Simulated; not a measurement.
# Collinear magnetic orders of MnCuO2 (Crednerite)

A self-consistent run ends on one state, which hangs on the start. Several orders of MnCuO2 (Crednerite) are therefore started and their energies compared.

Main program and level: unnamed code; PBEsol with U = 4.8 eV on Cu d and U = 3.2 eV on Mn d; plane-wave spin-polarised DFT, collinear, default PAW files, self-consistent single point.

The database entry behind the starting cell differs from later determinations by our own check (a about 1 % short, old inner coordinates), so it need not match the best structure at ambient conditions.

**1. Starting point**

The structure is monoclinic, space group C2/m (No. 12). Conventional cell: a = 5.530 Å, b = 2.884 Å, c = 5.898 Å, α = 90.00°, β = 104.60°, γ = 90.00°. Nearest to Mn lie 6 O at 1.79 to 2.24 Å. Nearest to Cu lie 2 O at 2.04 Å. Nearest to O lie 3 Mn at 1.79 to 2.24 Å and 1 Cu at 2.04 Å. Farther neighbours and most contacts between anions are not listed.

**2. Run 1 (ferro ++)**

The first start has every moment pointing the same way.

input.yaml

```yaml
crystal:
  lattice:
    - [2.765, -1.442, 0.0]
    - [2.765, 1.442, 0.0]
    - [-1.4867050749, 0.0, 5.7075486875]
  atoms:
    - { symbol: Mn, position: [0.0, 0.0, 0.0], spin: 4.5 }
    - { symbol: Cu, position: [0.5, 0.5, 0.5], spin: 1.0 }
    - { symbol: O, position: [0.416, 0.416, 0.143] }
    - { symbol: O, position: [0.584, 0.584, 0.857] }
magnetization:
  spin_polarized: true
kpoints:
  mp_grid: { grid: [10, 10, 4] }
hamiltonian:
  xc: pbesol
  hubbard:
    sites:
      - { species: Cu, l: d, u_eff: 4.8 }
      - { species: Mn, l: d, u_eff: 3.2 }
scf:
  occupations: { method: fermi_dirac, width: 0.1 }
checkpoint:
  write: ground.run
  compress: false
  write_wavefunctions: false
  write_every: 100000
```

Run with:

```sh
$ dft run input.yaml --threads 2 --pin off --max-ram 5120MiB --backend cpu --events-out ev --progress --plain --runs-dir out
```

Numbers of over 12 decimals in the logs are rounded to 6 here.

The log of the run:

```text
Mn: projections on atomic orbitals take those of the free atom [Ne] 3s2 3p6 3d5 4s2, of charge +0.00 (hamiltonian.pseudopotentials.projection_atoms); the dataset's partial waves leave at most 9.0e-7 of an orbital's norm unspanned inside its sphere
Cu: projections on atomic orbitals take those of the free atom [Ne] 3s2 3p6 3d10 4s1, of charge +0.00 (hamiltonian.pseudopotentials.projection_atoms); the dataset's partial waves leave at most 2.0e-6 of an orbital's norm unspanned inside its sphere
O: projections on atomic orbitals take those of the free atom [He] 2s2 2p4, of charge +0.00 (hamiltonian.pseudopotentials.projection_atoms); the dataset's partial waves leave at most 1.9e-8 of an orbital's norm unspanned inside its sphere
Engine: dft, aarch64-unknown-linux-gnu
Pseudopotentials: kind: paw
Pseudopotential: Mn, paw, valence charge 15, recommended cutoff 420 eV (normal), Mn.paw
Pseudopotential: Cu, paw, valence charge 19, recommended cutoff 420 eV (normal), Cu.paw
Pseudopotential: O, paw, valence charge 6, recommended cutoff 420 eV (normal), O.paw
Functional definition: PBEsol
  exchange = pbesol_x
  correlation = pbesol_c
Crystal: 4 atoms, lattice volume = 45.513 Å³
Basis set: ecut = 420 eV, 883 PW (Γ)
Bands: 31, of which v1, the nominal top of the filled ones, is band 23 counted from 1 (22 counted from 0)
Symmetry: 4 space group operations
Space group: C2/m (ITA 12), of the structure as read, at distance tolerance 3.6e-5 Å
Magnetic group: BNS 12.58 (UNI 65), of the structure as read, at distance tolerance 3.6e-5 Å
k-points: 117 of 400
Non-local potential: Mn, projectors of the file, l = 0: 3, l = 1: 2, l = 2: 3, l = 3: 1
Non-local potential: Cu, projectors of the file, l = 0: 3, l = 1: 2, l = 2: 3, l = 3: 1
Non-local potential: O, projectors of the file, l = 0: 2, l = 1: 2, l = 2: 1
PAW form: soft (Blöchl's): semilocal exchange-correlation on the pseudo side does not see the compensation charge
PAW frozen core: Mn, regenerated for the run's functional, and the local potential with it (the file was generated under x = pbe(κ = 0.804, μ = 0.219515), c = pbe(β = 0.066725))
PAW frozen core: Cu, regenerated for the run's functional, and the local potential with it (the file was generated under x = pbe(κ = 0.804, μ = 0.219515), c = pbe(β = 0.066725))
PAW frozen core: O, regenerated for the run's functional, and the local potential with it (the file was generated under x = pbe(κ = 0.804, μ = 0.219515), c = pbe(β = 0.066725))
PAW one-centre angular grid: Mn, 590 points (default); XC on 64 Gauss nodes
PAW one-centre angular grid: Cu, 590 points (default); XC on 64 Gauss nodes
PAW one-centre angular grid: O, 110 points (default); XC on 64 Gauss nodes
Initial density: superposition of atomic densities (chi_scale 0.1, normalization cell, long waves kept (reshape's long-wave potential 0.39 eV rms))
Starting moments: Σ|m| = 5.5 μB on 2 of 4 sites
Initial wavefunctions: pseudopotential atomic-orbital guess
Functional: x = pbesol(κ = 0.804, μ = 0.123457), c = pbesol(β = 0.046)
SCF iter   1: F=—  HF=-11575.026307 eV  |F-HF|=—  |Δ(HF+E_count)|=         —  Δρ=1.06e-1 (↑7.64e-2 ↓1.06e-1)  dr2=5.07e0  dr2_m=2.13e0  M=3.999 μB ∫|m|=4.226 μB  β_m=0.30  ethr=3.10e-3  ⟨swp⟩=5.1  Hψ=24837  notcnv=0
preconditioner: auto → Kerker (q_TF=auto, 2.733 Å⁻¹)  [metal: Δε(μ)=0.012 eV  Ē_g=12.435 eV  σ=0.100 eV  W_gap=0.03  n_scr=16 (ndim 8)  ℏωp=30.1 eV  f_vac=0.001  D(μ)=0.38/eV (n_scr^D=2)]
spin=Collinear: Kerker preconditioning applied to the charge; magnetization (m = ρ↑ − ρ↓) channel mixes plain (no charge-response kernel on spin).
SCF iter   2: F=—  HF=-11574.666753 eV  |F-HF|=—  |Δ(HF+E_count)|=   3.60e-1  Δρ=5.85e-2 (↑5.61e-2 ↓5.85e-2)  dr2=5.62e-1  dr2_m=1.18e0  M=3.997 μB ∫|m|=4.215 μB  β_m=0.30  ethr=3.10e-3  ⟨swp⟩=3.2  Hψ=15893  notcnv=0  defer=225
SCF iter   3: F=—  HF=-11574.943979 eV  |F-HF|=—  |Δ(HF+E_count)|=   2.77e-1  Δρ=4.45e-2 (↑4.45e-2 ↓4.01e-2)  dr2=1.83e-1  dr2_m=6.68e-1  M=3.985 μB ∫|m|=4.176 μB  β_m=0.30  ethr=1.22e-3  ⟨swp⟩=2.3  Hψ=10025  notcnv=0  defer=220
SCF iter   4: F=—  HF=-11575.151666 eV  |F-HF|=—  |Δ(HF+E_count)|=   2.08e-1  Δρ=3.29e-2 (↑3.29e-2 ↓2.63e-2)  dr2=3.74e-2  dr2_m=3.59e-1  M=3.973 μB ∫|m|=4.151 μB  β_m=0.30  ethr=3.97e-4  ⟨swp⟩=2.4  Hψ=13084  notcnv=0  defer=213
SCF iter   5: F=—  HF=-11575.251518 eV  |F-HF|=—  |Δ(HF+E_count)|=   9.99e-2  Δρ=2.45e-2 (↑2.45e-2 ↓2.00e-2)  dr2=2.49e-2  dr2_m=2.02e-1  M=3.969 μB ∫|m|=4.128 μB  β_m=0.30  ethr=8.13e-5  ⟨swp⟩=1.7  Hψ=8515  notcnv=0  defer=211
SCF iter   6: F=—  HF=-11575.304347 eV  |F-HF|=—  |Δ(HF+E_count)|=   5.28e-2  Δρ=1.73e-2 (↑1.52e-2 ↓1.73e-2)  dr2=5.48e-3  dr2_m=1.08e-1  M=3.972 μB ∫|m|=4.115 μB  β_m=0.30  ethr=5.42e-5  ⟨swp⟩=2.1  Hψ=12218  notcnv=0  defer=220
SCF iter   7: F=—  HF=-11575.335883 eV  |F-HF|=—  |Δ(HF+E_count)|=   3.15e-2  Δρ=1.27e-2 (↑1.26e-2 ↓1.27e-2)  dr2=3.09e-3  dr2_m=6.61e-2  M=3.969 μB ∫|m|=4.098 μB  β_m=0.30  ethr=1.19e-5  ⟨swp⟩=2.0  Hψ=13180  notcnv=0  defer=228
Mixer restart at iter 7: flushing history
spin-set hold released at iteration 7 (site moments contracting): the magnetisation degrees of freedom join the quasi-Newton model from the next iteration; the mixer history was flushed
SCF iter   8: F=—  HF=-11575.354043 eV  |F-HF|=—  |Δ(HF+E_count)|=   1.82e-2  Δρ=9.75e-3 (↑9.48e-3 ↓9.75e-3)  dr2=1.60e-3  dr2_m=3.83e-2  M=3.969 μB ∫|m|=4.088 μB  β_m=0.65  ethr=6.72e-6  ⟨swp⟩=1.5  Hψ=10370  notcnv=0  defer=228
SCF iter   9: F=—  HF=-11575.380460 eV  |F-HF|=—  |Δ(HF+E_count)|=   2.64e-2  Δρ=2.22e-3 (↑2.22e-3 ↓7.21e-4)  dr2=1.20e-3  dr2_m=8.43e-4  M=3.968 μB ∫|m|=4.050 μB  β_m=0.73  ethr=3.49e-6  ⟨swp⟩=2.0  Hψ=13237  notcnv=0  defer=228
SCF iter  10: F=—  HF=-11575.380723 eV  |F-HF|=—  |Δ(HF+E_count)|=   2.63e-4  Δρ=1.06e-3 (↑5.58e-4 ↓1.06e-3)  dr2=4.22e-4  dr2_m=1.44e-4  M=3.970 μB ∫|m|=4.047 μB  β_m=0.76  ethr=2.60e-6  ⟨swp⟩=2.0  Hψ=12417  notcnv=0  defer=234
SCF iter  11: F=—  HF=-11575.380768 eV  |F-HF|=—  |Δ(HF+E_count)|=   4.49e-5  Δρ=4.89e-4 (↑3.42e-4 ↓4.89e-4)  dr2=1.78e-4  dr2_m=1.93e-5  M=3.969 μB ∫|m|=4.044 μB  β_m=0.65  ethr=9.18e-7  ⟨swp⟩=2.1  Hψ=11690  notcnv=0  defer=234
SCF iter  12: F=—  HF=-11575.380733 eV  |F-HF|=—  |Δ(HF+E_count)|=   3.48e-5  Δρ=1.85e-4 (↑1.85e-4 ↓1.73e-4)  dr2=2.92e-5  dr2_m=3.42e-6  M=3.970 μB ∫|m|=4.043 μB  β_m=0.64  ethr=3.87e-7  ⟨swp⟩=2.0  Hψ=11842  notcnv=0  defer=234
SCF iter  13: F=—  HF=-11575.380729 eV  |F-HF|=—  |Δ(HF+E_count)|=   3.51e-6  Δρ=6.99e-5 (↑6.58e-5 ↓6.99e-5)  dr2=6.67e-6  dr2_m=4.57e-7  M=3.970 μB ∫|m|=4.043 μB  β_m=0.82  ethr=6.34e-8  ⟨swp⟩=2.0  Hψ=8099  notcnv=0  defer=235
SCF iter  14: F=—  HF=-11575.380728 eV  |F-HF|=—  |Δ(HF+E_count)|=   1.01e-6  Δρ=2.52e-5 (↑2.52e-5 ↓2.09e-5)  dr2=1.95e-6  dr2_m=1.16e-8  M=3.970 μB ∫|m|=4.043 μB  β_m=0.91  ethr=1.45e-8  ⟨swp⟩=2.1  Hψ=9304  notcnv=0  defer=235
SCF iter  15: F=—  HF=-11575.380728 eV  |F-HF|=—  |Δ(HF+E_count)|=   2.87e-7  Δρ=1.10e-5 (↑1.10e-5 ↓6.85e-6)  dr2=1.66e-7  dr2_m=4.85e-9  M=3.970 μB ∫|m|=4.043 μB  β_m=0.80  ethr=4.24e-9  ⟨swp⟩=1.1  Hψ=6963  notcnv=0  defer=235
iter 16 met the thresholds in force, and the SCF goes on: an eigenvalue changes by 0.52 meV, over its tolerance of 0.50 meV (output.eigenvalues, Limitations)
SCF iter  16: F=-11575.380728 eV  HF=-11575.380728 eV  |F-HF|=1.76e-8  |Δ(HF+E_count)|=   6.58e-8  Δρ=4.89e-6 (↑4.89e-6 ↓3.90e-6)  dr2=3.44e-8  dr2_m=7.98e-10  M=3.970 μB ∫|m|=4.043 μB  β_m=0.86  ethr=2.17e-10  ⟨swp⟩=2.9  Hψ=15081  notcnv=0
SCF iter  17: F=-11575.380728 eV  HF=-11575.380728 eV  |F-HF|=3.20e-9  |Δ(HF+E_count)|=   1.25e-9  Δρ=1.63e-6 (↑1.63e-6 ↓1.56e-6)  dr2=4.14e-9  dr2_m=5.49e-10  M=3.970 μB ∫|m|=4.043 μB  ethr=7.48e-11  ⟨swp⟩=1.0  Hψ=17324  notcnv=0
SCF 1 converged in 17 iterations: F = -11575.380728 eV  dr2 = 4.14e-9
  greatest PAW one-centre occupation: 1.002 electrons in one spin orbital (limit 2), on the Mn atom at site 0 (counted from 0), in its partial waves of l = 1
SCF converged after 17 iterations
an eigenvalue changed by more than its tolerance at an iteration that met the thresholds in force, so the SCF went on 1 time: the last check found none over its tolerance
Magnetization: 3.9699 μB (24.9849 up, 21.0151 down)
Absolute magnetization: 4.0503 μB (∫|ρ↑−ρ↓|, with the PAW one-centre terms)
Spin contamination: 0.0476 ħ² per cell (⟨S²⟩ above its minimum at these occupations)
Per-site moments (μB) at R_I (Å): [(3.059356, 0.738364), (0.015335, 0.840952), (0.046144, 0.738364), (0.046144, 0.738364)]
Free energy (F): -11575.380728 eV
Harris-Foulkes:  -11575.380728 eV  (|F-HF|=3.20e-9)
Internal energy: -11575.373549 eV  (E = F + TS)
E sigma→0 (E₀):  -11575.377139 eV
Entropy (-TS):   -0.007179 eV (-1.795 meV/atom)
Fermi energy:    11.407365 eV
--- Per-component energies (eV) ---
  E_band       = -766.901743
  E_kinetic    = 954.423986
  E_local      = -7712.494337  (includes V_loc(G=0)·N_el)
  E_nonlocal   = 748.945766
  E_hartree    = 3275.415077
  E_xc         = -344.747054
  E_vxc        = -443.728478  (∫ρ·V_xc dr)
  E_hubbard    = 1.862313  (on-site DFT+U / exact-exchange correction)
  E_vhub       = -27.998727  (the Hubbard potential's part of the band-sum identity)
  E_paw        = -3212.692301  (= ΣΔE_a)
  E_vpaw       = -836.887841  (= ΣTr[D̂ρ^β])
  E_aug_tail   = 0.005239  (compensation charges beyond the density's cutoff)
  E_ewald      = -5286.538666
  E_core_change = 0.446428  (= ΣΔE_core)
  E_smearing   = -0.007179  (= −TS)
  E_closure    = 0.000000  (closes the sum)
  Σ components = -11575.380728   (vs F -11575.380728, Δ=0.00e0)
Occupation matrices written to <dir>
```

Wall time 22 s (2 threads of Arm Neoverse V1, shared host); peak memory 0.56 GiB.

Reading the cycles: dr2 is the Hartree energy of the density residual (eV), the measure of convergence; HF is the Harris–Foulkes estimate of the energy, which meets the free energy F at convergence.

Site moment by atom:

| atom | site moment (μB) |
| --- | --- |
| Mn1 | 3.06 |
| Cu2 | 0.02 |
| O3 | 0.05 |
| O4 | 0.05 |

The run ends ferromagnetic, with moments up to 3.06 μB; some typed moments fell under 0.15 μB.

**3. Start 2: antiferro q=(0,1/2,1/2) +−+−**

Wavevectors q are in fractions of the reciprocal vectors of the first cell as typed.

Now an order with opposed moments, at the same cutoff and smearing.

To compare like with like, the orbital state of the lowest run so far is carried over.

The cell is doubled to 8 atoms to hold this order.

input.yaml

```yaml
crystal:
  lattice:
    - [2.765, -1.442, 0.0]
    - [5.53, 2.884, 0.0]
    - [1.2782949251, 1.442, 5.7075486875]
  atoms:
    - { symbol: Mn, position: [0.0, 0.0, 0.0], spin: 4.5 }
    - { symbol: Mn, position: [0.0, 0.5, 0.0], spin: -4.5 }
    - { symbol: Cu, position: [0.5, 0.0, 0.5], spin: 1.0 }
    - { symbol: Cu, position: [0.5, 0.5, 0.5], spin: -1.0 }
    - { symbol: O, position: [0.416, 0.1365, 0.143] }
    - { symbol: O, position: [0.416, 0.6365, 0.143] }
    - { symbol: O, position: [0.584, 0.8635, 0.857] }
    - { symbol: O, position: [0.584, 0.3635, 0.857] }
magnetization:
  spin_polarized: true
kpoints:
  mp_grid: { grid: [9, 5, 4] }
hamiltonian:
  xc: pbesol
  hubbard:
    occupation_matrices:
      a0_more:
        matrix:
          - [0.9881, 0.0038, 0.0, -0.0091, 0.0]
          - [0.0038, 0.9823, 0.0, 0.0167, 0.0]
          - [0.0, 0.0, 0.6576, 0.0, -0.2518]
          - [-0.0091, 0.0167, 0.0, 0.9665, 0.0]
          - [0.0, 0.0, -0.2518, 0.0, 0.798]
      a0_less:
        matrix:
          - [0.0779, 0.0021, 0.0, 0.0107, 0.0]
          - [0.0021, 0.1066, 0.0, -0.0345, 0.0]
          - [0.0, 0.0, 0.2277, 0.0, 0.1023]
          - [0.0107, -0.0345, 0.0, 0.1345, 0.0]
          - [0.0, 0.0, 0.1023, 0.0, 0.1724]
      a1_more:
        matrix:
          - [0.9218, -0.0048, 0.0, -0.0023, 0.0]
          - [-0.0048, 0.9976, 0.0, 0.0001, 0.0]
          - [0.0, 0.0, 0.9967, 0.0, 0.0003]
          - [-0.0023, 0.0001, 0.0, 0.9948, 0.0]
          - [0.0, 0.0, 0.0003, 0.0, 0.996]
      a1_less:
        matrix:
          - [0.9186, -0.0023, 0.0, -0.0013, 0.0]
          - [-0.0023, 0.9975, 0.0, 0.0001, 0.0]
          - [0.0, 0.0, 0.9971, 0.0, -0.0005]
          - [-0.0013, 0.0001, 0.0, 0.9945, 0.0]
          - [0.0, 0.0, -0.0005, 0.0, 0.9957]
    sites:
      - { site: 0, l: d, u_eff: 3.2, starting_ns: [{ spin: up, occupation_matrix: a0_more }, { spin: down, occupation_matrix: a0_less }] }
      - { site: 1, l: d, u_eff: 3.2, starting_ns: [{ spin: up, occupation_matrix: a0_less }, { spin: down, occupation_matrix: a0_more }] }
      - { site: 2, l: d, u_eff: 4.8, starting_ns: [{ spin: up, occupation_matrix: a1_more }, { spin: down, occupation_matrix: a1_less }] }
      - { site: 3, l: d, u_eff: 4.8, starting_ns: [{ spin: up, occupation_matrix: a1_less }, { spin: down, occupation_matrix: a1_more }] }
scf:
  occupations: { method: fermi_dirac, width: 0.1 }
  lower_state_search: "off"
checkpoint:
  write: ground.run
  compress: false
  write_wavefunctions: false
  write_every: 100000
```

The log of the run:

```text
[...]
Crystal: 8 atoms, lattice volume = 91.027 Å³
Basis set: ecut = 420 eV, 1773 PW (Γ)
Bands: 62, of which v1, the nominal top of the filled ones, is band 46 counted from 1 (45 counted from 0)
Symmetry: 2 space group operations
[...]
k-points: 91 of 180
[...]
Starting moments: Σ|m| = 11 μB on 4 of 8 sites
Starting magnetic order: antiferromagnet; a translation exchanges its spin sublattices: spin-degenerate at every k-point
[...]
the translation (0, 0.5, 0) carries every atom to within crystal.symmetry.tolerance of an atom of its element with the starting moment reversed, but both spin channels are solved: the dense FFT box has an odd point count along it
SCF iter   1: F=—  HF=-23151.174239 eV  |F-HF|=—  |Δ(HF+E_count)|=         —  Δρ=9.74e-2 (↑9.74e-2 ↓9.74e-2)  dr2=1.08e1  dr2_m=4.90e0  M=-0.000 μB ∫|m|=7.742 μB  β_m=0.30  ethr=3.10e-3  ⟨swp⟩=5.0  Hψ=37501  notcnv=0  defer=197
[...]
spin=Collinear: Resta preconditioning applied to the charge; magnetization (m = ρ↑ − ρ↓) channel mixes plain (no charge-response kernel on spin).
SCF iter   2: F=—  HF=-23150.056308 eV  |F-HF|=—  |Δ(HF+E_count)|=    1.12e0  Δρ=5.98e-2 (↑5.98e-2 ↓5.98e-2)  dr2=7.42e-1  dr2_m=2.62e0  M=0.000 μB ∫|m|=7.896 μB  β_m=0.30  ethr=3.10e-3  ⟨swp⟩=3.0  Hψ=22938  notcnv=0  defer=944
[...]
SCF iter  16: F=-23150.980647 eV  HF=-23150.980647 eV  |F-HF|=1.61e-8  |Δ(HF+E_count)|=   3.21e-8  Δρ=2.59e-6 (↑2.34e-6 ↓2.59e-6)  dr2=1.55e-8  dr2_m=2.01e-10  M=0.000 μB ∫|m|=7.667 μB  ethr=7.93e-11  ⟨swp⟩=1.0  Hψ=30405  notcnv=0
SCF 1 converged in 16 iterations: F = -23150.980647 eV  dr2 = 1.55e-8
[...]
SCF converged after 16 iterations
[...]
Magnetization: 0.0000 μB (46.0000 up, 46.0000 down)
Absolute magnetization: 7.6836 μB (∫|ρ↑−ρ↓|, with the PAW one-centre terms)
[...]
Per-site moments (μB) at R_I (Å): [(2.991906, 0.738364), (-2.991906, 0.738364), (0.000180813, 0.840952), (-0.000180757, 0.840952), (0.033291, 0.738364), (-0.033291, 0.738364), (0.033291, 0.738364), (-0.033291, 0.738364)]
Free energy (F): -23150.980647 eV
[...]
Internal energy: -23150.978398 eV  (E = F + TS)
E sigma→0 (E₀):  -23150.979523 eV
Entropy (-TS):   -0.002249 eV (-0.281 meV/atom)
Fermi energy:    11.164175 eV
[...]
--- Specified on-site occupations, and those of the state reported ---
  electrons in the specified blocks: 29.8438 specified, 29.9181 found
  site 0 (l=d) ↓: largest change of an orbital's occupation 0.0275; electrons 0.7191 specified, 0.7764 found; spectral distance 0.0309
  site 1 (l=d) ↑: largest change of an orbital's occupation 0.0275; electrons 0.7191 specified, 0.7764 found; spectral distance 0.0309
[...]
Occupation matrices written to <dir>
```

Wall time 67 s (2 threads); peak memory 1.1 GiB; 2.2 min of CPU time.

Site moment by atom:

| atom | site moment (μB) |
| --- | --- |
| Mn1 | 2.99 |
| Mn2 | -2.99 |
| Cu3 | 0.00 |
| Cu4 | 0.00 |
| O5 | 0.03 |
| O6 | -0.03 |
| O7 | 0.03 |
| O8 | -0.03 |

The run ends antiferromagnetic, with moments up to 2.99 μB; some typed moments fell under 0.15 μB, 27.4 meV an atom below the first run in free energy.

**4. Start 3: antiferro q=(1/2,1/2,1/2) +−+−**

A self-consistent run from these starting moments shows which magnetic state they lead to.

The shells start from the occupation matrices of the lowest run so far, in the hope that the orders share one orbital state.

The cell is doubled to 8 atoms to hold this order.

This run holds the same structure in another cell (a 3.118 → 6.237 Å, b 6.237 → 5.530 Å, α 72.6 → 77.7°, β 85.6 → 72.6°, γ 55.1 → 27.5°).

input.yaml

```yaml
crystal:
  lattice:
    - [5.53, -2.884, 0.0]
    - [5.53, 0.0, 0.0]
    - [1.2782949251, -1.442, 5.7075486875]
  atoms:
    - { symbol: Mn, position: [0.0, 0.0, 0.0], spin: 4.5 }
    - { symbol: Mn, position: [0.5, 0.0, 0.0], spin: -4.5 }
    - { symbol: Cu, position: [0.75, 0.5, 0.5], spin: 1.0 }
    - { symbol: Cu, position: [0.25, 0.5, 0.5], spin: -1.0 }
    - { symbol: O, position: [0.9285, 0.416, 0.143] }
    - { symbol: O, position: [0.4285, 0.416, 0.143] }
    - { symbol: O, position: [0.5715, 0.584, 0.857] }
    - { symbol: O, position: [0.0715, 0.584, 0.857] }
magnetization:
  spin_polarized: true
kpoints:
  mp_grid: { grid: [9, 9, 9] }
hamiltonian:
  xc: pbesol
  hubbard:
    occupation_matrices:
      a0_more:
        matrix:
          - [0.9864, 0.0044, 0.0004, -0.0087, -0.0003]
          - [0.0044, 0.9798, -0.0024, 0.0167, -0.0039]
          - [0.0004, -0.0024, 0.6531, 0.0004, -0.2618]
          - [-0.0087, 0.0167, 0.0004, 0.9703, 0.0021]
          - [-0.0003, -0.0039, -0.2618, 0.0021, 0.7832]
      a0_less:
        matrix:
          - [0.0904, 0.0023, 0.0026, 0.0139, -0.0017]
          - [0.0023, 0.1151, -0.0045, -0.0294, 0.0007]
          - [0.0026, -0.0045, 0.2378, -0.0038, 0.0905]
          - [0.0139, -0.0294, -0.0038, 0.1548, 0.0035]
          - [-0.0017, 0.0007, 0.0905, 0.0035, 0.1783]
      a1_more:
        matrix:
          - [0.9188, -0.0049, 0.0002, -0.0018, 0.0]
          - [-0.0049, 0.9976, 0.0003, 0.0001, 0.0]
          - [0.0002, 0.0003, 0.9971, 0.0, -0.0001]
          - [-0.0018, 0.0001, 0.0, 0.9948, 0.0]
          - [0.0, 0.0, -0.0001, 0.0, 0.996]
      a1_less:
        matrix:
          - [0.9199, -0.0025, -0.0002, -0.0016, 0.0]
          - [-0.0025, 0.9978, -0.0003, 0.0, 0.0]
          - [-0.0002, -0.0003, 0.9971, -0.0001, -0.0001]
          - [-0.0016, 0.0, -0.0001, 0.9946, 0.0]
          - [0.0, 0.0, -0.0001, 0.0, 0.9958]
    sites:
      - { site: 0, l: d, u_eff: 3.2, starting_ns: [{ spin: up, occupation_matrix: a0_more }, { spin: down, occupation_matrix: a0_less }] }
      - { site: 1, l: d, u_eff: 3.2, starting_ns: [{ spin: up, occupation_matrix: a0_less }, { spin: down, occupation_matrix: a0_more }] }
      - { site: 2, l: d, u_eff: 4.8, starting_ns: [{ spin: up, occupation_matrix: a1_more }, { spin: down, occupation_matrix: a1_less }] }
      - { site: 3, l: d, u_eff: 4.8, starting_ns: [{ spin: up, occupation_matrix: a1_less }, { spin: down, occupation_matrix: a1_more }] }
scf:
  occupations: { method: fermi_dirac, width: 0.1 }
  lower_state_search: "off"
checkpoint:
  write: ground.run
  compress: false
  write_wavefunctions: false
  write_every: 100000
```

The log of the run:

```text
[...]
Free energy (F): -23150.825669 eV
[...]
Internal energy: -23150.824033 eV  (E = F + TS)
E sigma→0 (E₀):  -23150.824851 eV
Entropy (-TS):   -0.001636 eV (-0.205 meV/atom)
Fermi energy:    11.112339 eV
[...]
--- Specified on-site occupations, and those of the state reported ---
  electrons in the specified blocks: 29.9174 specified, 29.8679 found
[...]
Occupation matrices written to <dir>
[key lines of the parts left out:]
SCF converged after 15 iterations
Magnetization: 0.0000 μB (46.0000 up, 46.0000 down)
```

It took 3.8 min on 2 threads; peak memory 2.7 GiB; 7.2 min of CPU time.

Site moment by atom:

| atom | site moment (μB) |
| --- | --- |
| Mn1 | 3.02 |
| Mn2 | -3.02 |
| Cu3 | 0.00 |
| Cu4 | 0.00 |
| O5 | 0.03 |
| O6 | -0.03 |
| O7 | -0.03 |
| O8 | 0.03 |

The run ends antiferromagnetic, with moments up to 3.02 μB; some typed moments fell under 0.15 μB, 8.03 meV an atom below the first run in free energy.

[end of part 1 of 2]

[Logs and program files are shortened in this print: banners, set-up blocks, solver, clock and traceback lines can be left out without a mark of their own.]

[Logs are printed without paths, hosts, clocks, repeated set-up lines and the standing remarks that a program may print on its own settings, such as how far it seeks lower states.]

[Hosts, paths, dates, database ids (printed as entryN), source tags and the programs' standing remarks are cut or masked in the printed files.]

[Where a cell is said to come from a database of computed structures, the database is the Materials Project.]
